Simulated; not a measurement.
# V_I (−1) in a 54-atom cell of CaI2 (P-3m1)

Wanted: the geometry of V_I at charge −1 in CaI2 (P-3m1), and the states that it brings. We take a cell of 54 host atoms with 1 I taken out.

Main program and level: unnamed code; plane-wave PAW DFT, PBEsol and PBEsol with spin-orbit coupling; relaxation and single points of a defect supercell at fixed charge in a uniform background.

This is a report of a sequence of runs, with most program output left out.

## (1) Starting point

The cell holds 53 atoms: 18 Ca and 35 I. Cell: a = 13.280 Å, b = 13.280 Å, c = 14.289 Å, α = 90.0°, β = 90.0°, γ = 120.0°. It derives from CaI2 (space group P-3m1). Nearest the centre at fractional (0.556, 0.444, 0.376): Ca45 at 3.11 Å, Ca27 at 3.11 Å, Ca51 at 3.11 Å, I46 at 4.36 Å, I23 at 4.36 Å, I28 at 4.36 Å, I43 at 4.43 Å, I20 at 4.43 Å. The cell carries charge −1.

As a file:

```xyz
53
Lattice="13.2795 0.0000 0.0000 -6.6398 11.5004 0.0000 0.0000 0.0000 14.2886" Properties=species:S:1:pos:R:3 pbc="T T T"
Ca    0.0000    0.0000    0.0000
I     0.0000    2.5556    1.7655
I     2.2133    1.2778    5.3788
Ca    0.0000    0.0000    7.1443
I     0.0000    2.5556    8.9098
I     2.2133    1.2778   12.5231
Ca   -2.2133    3.8335    0.0000
I    -2.2133    6.3891    1.7655
I     0.0000    5.1113    5.3788
Ca   -2.2133    3.8335    7.1443
I    -2.2133    6.3891    8.9098
I     0.0000    5.1113   12.5231
Ca   -4.4265    7.6669    0.0000
I    -4.4265   10.2226    1.7655
I    -2.2133    8.9448    5.3788
Ca   -4.4265    7.6669    7.1443
I    -4.4265   10.2226    8.9098
I    -2.2133    8.9448   12.5231
Ca    4.4265    0.0000    0.0000
I     4.4265    2.5556    1.7655
I     6.6398    1.2778    5.3788
Ca    4.4265    0.0000    7.1443
I     4.4265    2.5556    8.9098
I     6.6398    1.2778   12.5231
Ca    2.2133    3.8335    0.0000
I     2.2133    6.3891    1.7655
Ca    2.2133    3.8335    7.1443
I     2.2133    6.3891    8.9098
I     4.4265    5.1113   12.5231
Ca    0.0000    7.6669    0.0000
I     0.0000   10.2226    1.7655
I     2.2133    8.9448    5.3788
Ca    0.0000    7.6669    7.1443
I     0.0000   10.2226    8.9098
I     2.2133    8.9448   12.5231
Ca    8.8530    0.0000    0.0000
I     8.8530    2.5556    1.7655
I    11.0663    1.2778    5.3788
Ca    8.8530    0.0000    7.1443
I     8.8530    2.5556    8.9098
I    11.0663    1.2778   12.5231
Ca    6.6398    3.8335    0.0000
I     6.6398    6.3891    1.7655
I     8.8530    5.1113    5.3788
Ca    6.6398    3.8335    7.1443
I     6.6398    6.3891    8.9098
I     8.8530    5.1113   12.5231
Ca    4.4265    7.6669    0.0000
I     4.4265   10.2226    1.7655
I     6.6398    8.9448    5.3788
Ca    4.4265    7.6669    7.1443
I     4.4265   10.2226    8.9098
I     6.6398    8.9448   12.5231
```

Screening for the image-charge correction: ε∞ = (3.92, 3.92, 3.49), ε0 = (6.75, 6.75, 4.08), from a response run on this crystal (DFPT, PBEsol) at that run's own cell.

The cell's shortest repeat is 13.3 Å.

## (2) Relaxation, PBEsol

Each atom starts 0.05 Å or so off its site in a random direction: a symmetric start keeps its symmetry, and would miss off-centre moves and Jahn–Teller distortions. Forces are taken at the zone centre alone. The cell holds 1 electron more than the neutral one, with a uniform background that keeps it neutral on the whole.

qm1.relax/input.yaml

```yaml
crystal:
  lattice:
    - [4.42650972, 3.0e-08, 0.0]
    - [-2.21325488, 3.83346985, 0.0]
    - [0.0, 0.0, 7.14429217]
  atoms:
    - { symbol: Ca, position: [0.0, 0.0, 0.0] }
    - { symbol: I, position: [0.333333, 0.666667, 0.24712] }
    - { symbol: I, position: [0.666667, 0.333333, 0.75288] }
  supercell: [3, 3, 2]
  defects: [{ vacancy: 26 }]
total_charge: -1
basis:
  ecutwfc: 420
  xc_grid: 2
hamiltonian:
  xc: pbesol
  pseudopotentials: { kind: paw, paw: { folder: soft_1 }, xc_functional: pbe }
kpoints:
  mp_grid: { grid: [1, 1, 1] }
scf:
  occupations: { method: fixed }
  max_iter: 60
output:
  forces: true
  charged_corrections:
    epsilon: [3.92, 3.92, 3.49]
    static_epsilon: [6.75, 6.75, 4.08]
    defect_position: [0.555556, 0.444444, 0.37644]
relax:
  f_tol: 0.02
  max_steps: 60
  random_displacement: { amplitude: 0.05, seed: 8525 }
checkpoint:
  write: "../qm1.relax.run"
  compress: false
  write_wavefunctions: true
  write_every: 100000
```

On the command line:

```console
dft run input.yaml --threads 5 --pin off --max-ram 65945MiB --backend cuda --events-out ev --progress --plain --runs-dir out
```

The job ended after 12 s (1 × NVIDIA H100 80GB HBM3 with 5 threads of AMD EPYC 7R13 (Zen 3), shared host; peak memory 1.7 GiB).

The steps of the relaxation:

```csv
step,energy less that of the first step (eV),largest force component (eV/Å)
1,0.0000,0.5104
2,-0.4472,0.3432
3,-0.5290,0.1179
4,-0.5459,0.0249
5,-0.5476,0.0181
```

The atoms that moved most (Å, from the sites as typed, ahead of the random displacement, the mean shift of all atoms taken out):

```csv
atom,dx,dy,dz,length
Ca45,-0.259,0.148,-0.085,0.310
Ca51,0.000,-0.297,-0.083,0.308
Ca27,0.256,0.149,-0.082,0.307
I52,0.000,-0.098,-0.133,0.165
I40,-0.085,0.049,-0.131,0.164
I5,0.084,0.048,-0.131,0.163
I28,-0.087,0.050,0.087,0.133
I23,0.000,-0.102,0.085,0.133
```

The largest force component ends at 0.0181 eV/Å, within the tolerance of 0.02 eV/Å. The energy fell by 0.55 eV, counted from the randomly displaced start.

Neighbours of the ideal centre at the end:

```csv
atom,distance (Å)
Ca45,2.814
Ca51,2.815
Ca27,2.817
I50,4.395
I32,4.395
I9,4.396
I3,4.397
I44,4.397
I21,4.398
I26,4.408
I20,4.411
I43,4.414
```

## (3) Single point on the relaxed structure

The energy is taken again at one point at (¼, ¼, ¼), on the same structure. This run also reports how far each state near the gap is spread.

The sampling is now one point at (¼, ¼, ¼).

qm1.semi/input.yaml

```yaml
crystal:
  checkpoint: "../qm1.relax.run"
  host: checkpoint
total_charge: -1
basis:
  ecutwfc: 420
  xc_grid: 2
hamiltonian:
  xc: pbesol
  pseudopotentials: { kind: paw, paw: { folder: soft_1 }, xc_functional: pbe }
kpoints:
  mp_grid: { grid: [1, 1, 1], shift: [0.25, 0.25, 0.25] }
scf:
  occupations: { method: fixed }
  max_iter: 60
output:
  forces: true
  charged_corrections:
    epsilon: [3.92, 3.92, 3.49]
    static_epsilon: [6.75, 6.75, 4.08]
    defect_position: [0.555556, 0.444444, 0.37644]
  eigenvalues: true
  eigenstates: { localisation: true }
  populations: true
checkpoint:
  read: "../qm1.relax.run"
  write: "../qm1.semi.run"
  compress: false
  write_wavefunctions: false
  write_every: 100000
```

The job ended after 6 s (1 × NVIDIA H100 80GB HBM3 with 5 threads; peak memory 1.7 GiB; 13 s of CPU time).

Under PBEsol at one point at (¼, ¼, ¼) the largest force component on this structure is 0.08 eV/Å.

States next to the filling edge at the first k-point, on the run's own zero (eigenstates.tsv). The participation number counts the atoms that a state is spread over, of 53; bands count from 0.

```csv
spin,band,energy (eV),occupation,participation,largest share on,share
both,382,3.543,2.00,19.6,I40,0.09
both,383,3.604,2.00,21.4,I46,0.09
both,384,3.642,2.00,23.3,I21,0.08
both,385,3.680,2.00,19.0,I5,0.08
both,386,3.724,2.00,24.8,I40,0.08
both,387,7.258,2.00,5.4,Ca45,0.25
both,388,7.377,0.00,19.9,Ca1,0.07
both,389,7.380,0.00,21.1,Ca1,0.07
both,390,7.702,0.00,19.9,Ca1,0.07
both,391,7.732,0.00,19.3,Ca4,0.09
both,392,7.766,0.00,20.0,Ca4,0.09
```

Under PBEsol at one point at (¼, ¼, ¼), the highest filled state is spread over 5 of 53 atoms, and the lowest empty one, 0.12 eV above it, is spread over 20 of 53 atoms.

Löwdin populations of the atoms near the centre, and their excess over far atoms of the same element, which can also hold differences between inequivalent host sites (the log counts sites from 0):

```csv
atom,distance from the centre (Å),electrons,excess
Ca45,2.81,8.729,0.247
Ca51,2.81,8.715,0.233
Ca27,2.82,8.713,0.231
I50,4.40,17.625,0.026
I32,4.40,17.622,0.023
I9,4.40,17.622,0.023
I3,4.40,17.625,0.026
I44,4.40,17.623,0.024
```

## (4) Single point on the relaxed structure, PBEsol with spin-orbit coupling

Spin–orbit coupling can split band edges and defect states; the structure is kept. This run also reports how far each state near the gap is spread.

qm1.soc/input.yaml

```yaml
crystal:
  checkpoint: "../qm1.relax.run"
  host: checkpoint
total_charge: -1
basis:
  ecutwfc: 420
  xc_grid: 2
hamiltonian:
  xc: pbesol
  pseudopotentials: { kind: paw_fr, paw: { folder: soft_1 }, xc_functional: pbe }
kpoints:
  mp_grid: { grid: [1, 1, 1], shift: [0.25, 0.25, 0.25] }
magnetization:
  noncollinear: true
  spin_orbit: true
scf:
  occupations: { method: fixed }
  max_iter: 60
output:
  forces: true
  charged_corrections:
    epsilon: [3.92, 3.92, 3.49]
    static_epsilon: [6.75, 6.75, 4.08]
    defect_position: [0.555556, 0.444444, 0.37644]
  eigenvalues: true
  eigenstates: { localisation: true }
  populations: true
checkpoint:
  write: "../qm1.soc.run"
  compress: false
  write_wavefunctions: false
  write_every: 100000
```

It took 23 s on 1 × NVIDIA H100 80GB HBM3 with 5 threads; peak memory 6.8 GiB; 64 s of CPU time.

Under PBEsol with spin-orbit coupling at one point at (¼, ¼, ¼) the largest force component on this structure is 0.09 eV/Å.

Under PBEsol with spin-orbit coupling at one point at (¼, ¼, ¼), the highest filled state is spread over 5 of 53 atoms, and the lowest empty one, 0.12 eV above it, is spread over 20 of 53 atoms.

From the caveats of place-levels on the PBEsol with spin-orbit coupling run of this state at one point at (¼, ¼, ¼), each cut to its opening words:

- charge −1: how wide its charge is, is not read beside other atoms or cores, and a band state would take no correction
- charge −1: a band-filling correction moves a carrier to the host's band edge, which changes its energy by -0.151 eV
- charge −1: its displacements don't fall off away from the defect: farther atoms stand 0.017 Å off the host's places

## (5) Summary of results

| Property | Result |
| --- | --- |
| charge | −1 |
| energy gained in the first finished relaxation of this state as set up | 0.55 eV, from the randomly displaced start |
| largest displacement from the ideal sites (PBEsol) | 0.31 Å |
| atoms nearest to the centre (PBEsol) | Ca 2.81, Ca 2.81, Ca 2.82, I 4.40, I 4.40, I 4.40, I 4.40, I 4.40, I 4.40, I 4.41, I 4.41, I 4.41 Å |
| highest filled state at the first k-point (PBEsol, one point at (¼, ¼, ¼)) | spread over 5 of 53 atoms |
| lowest empty state at the first k-point (PBEsol, one point at (¼, ¼, ¼)) | 0.12 eV above it, spread over 20 of 53 atoms |
| highest filled state at the first k-point (PBEsol with spin-orbit coupling, one point at (¼, ¼, ¼)) | spread over 5 of 53 atoms |
| lowest empty state at the first k-point (PBEsol with spin-orbit coupling, one point at (¼, ¼, ¼)) | 0.12 eV above it, spread over 20 of 53 atoms |

What this shows: At charge −1 the cell relaxes by 0.55 eV from its start (a figure that depends in part on that start) in its first finished relaxation; after the last one (PBEsol) atoms stand up to 0.31 Å from the ideal sites; at the first k-point (PBEsol, one point at (¼, ¼, ¼)) the highest filled state is spread over 5 of 53 atoms and the lowest empty one lies 0.12 eV above it. place-levels (PBEsol with spin-orbit coupling) holds charge −1 at 0 μB, and puts (0/−1) at 3.27 eV (with band filling) above the valence top, with a gap of 3.20 eV. The energy fell by 0.548 eV from the randomly displaced start; against the sites as typed, Ca45 ends farthest off, by 0.31 Å, once the mean shift is taken out. Under PBEsol at one point at (¼, ¼, ¼), the place-levels run that reads this state adds a band-filling term of -0.15 eV, which it does where it finds carriers beyond a band edge of the host. Under PBEsol with spin-orbit coupling at one point at (¼, ¼, ¼), the place-levels run that reads this state adds a band-filling term of -0.15 eV, which it does where it finds carriers beyond a band edge of the host. Keep in mind (PBEsol results): one k-point off the zone centre stands for the whole zone; PBEsol makes the gap too small and tends to spread out bound carriers; spin–orbit coupling, which can matter with heavy atoms, is left out.

[Logs are printed without paths, hosts, clocks, repeated set-up lines and the standing remarks that a program may print on its own settings, such as how far it seeks lower states.]

[Hosts, paths, dates, database ids (printed as entryN), source tags and the programs' standing remarks are cut or masked in the printed files.]

[A defect's name tells the site on which it was built; relaxed atoms can leave that site.]

[For some hosts the program warned that the k-mesh of the response run may be too coarse for force constants and the static dielectric constant; such warnings are not shown here.]
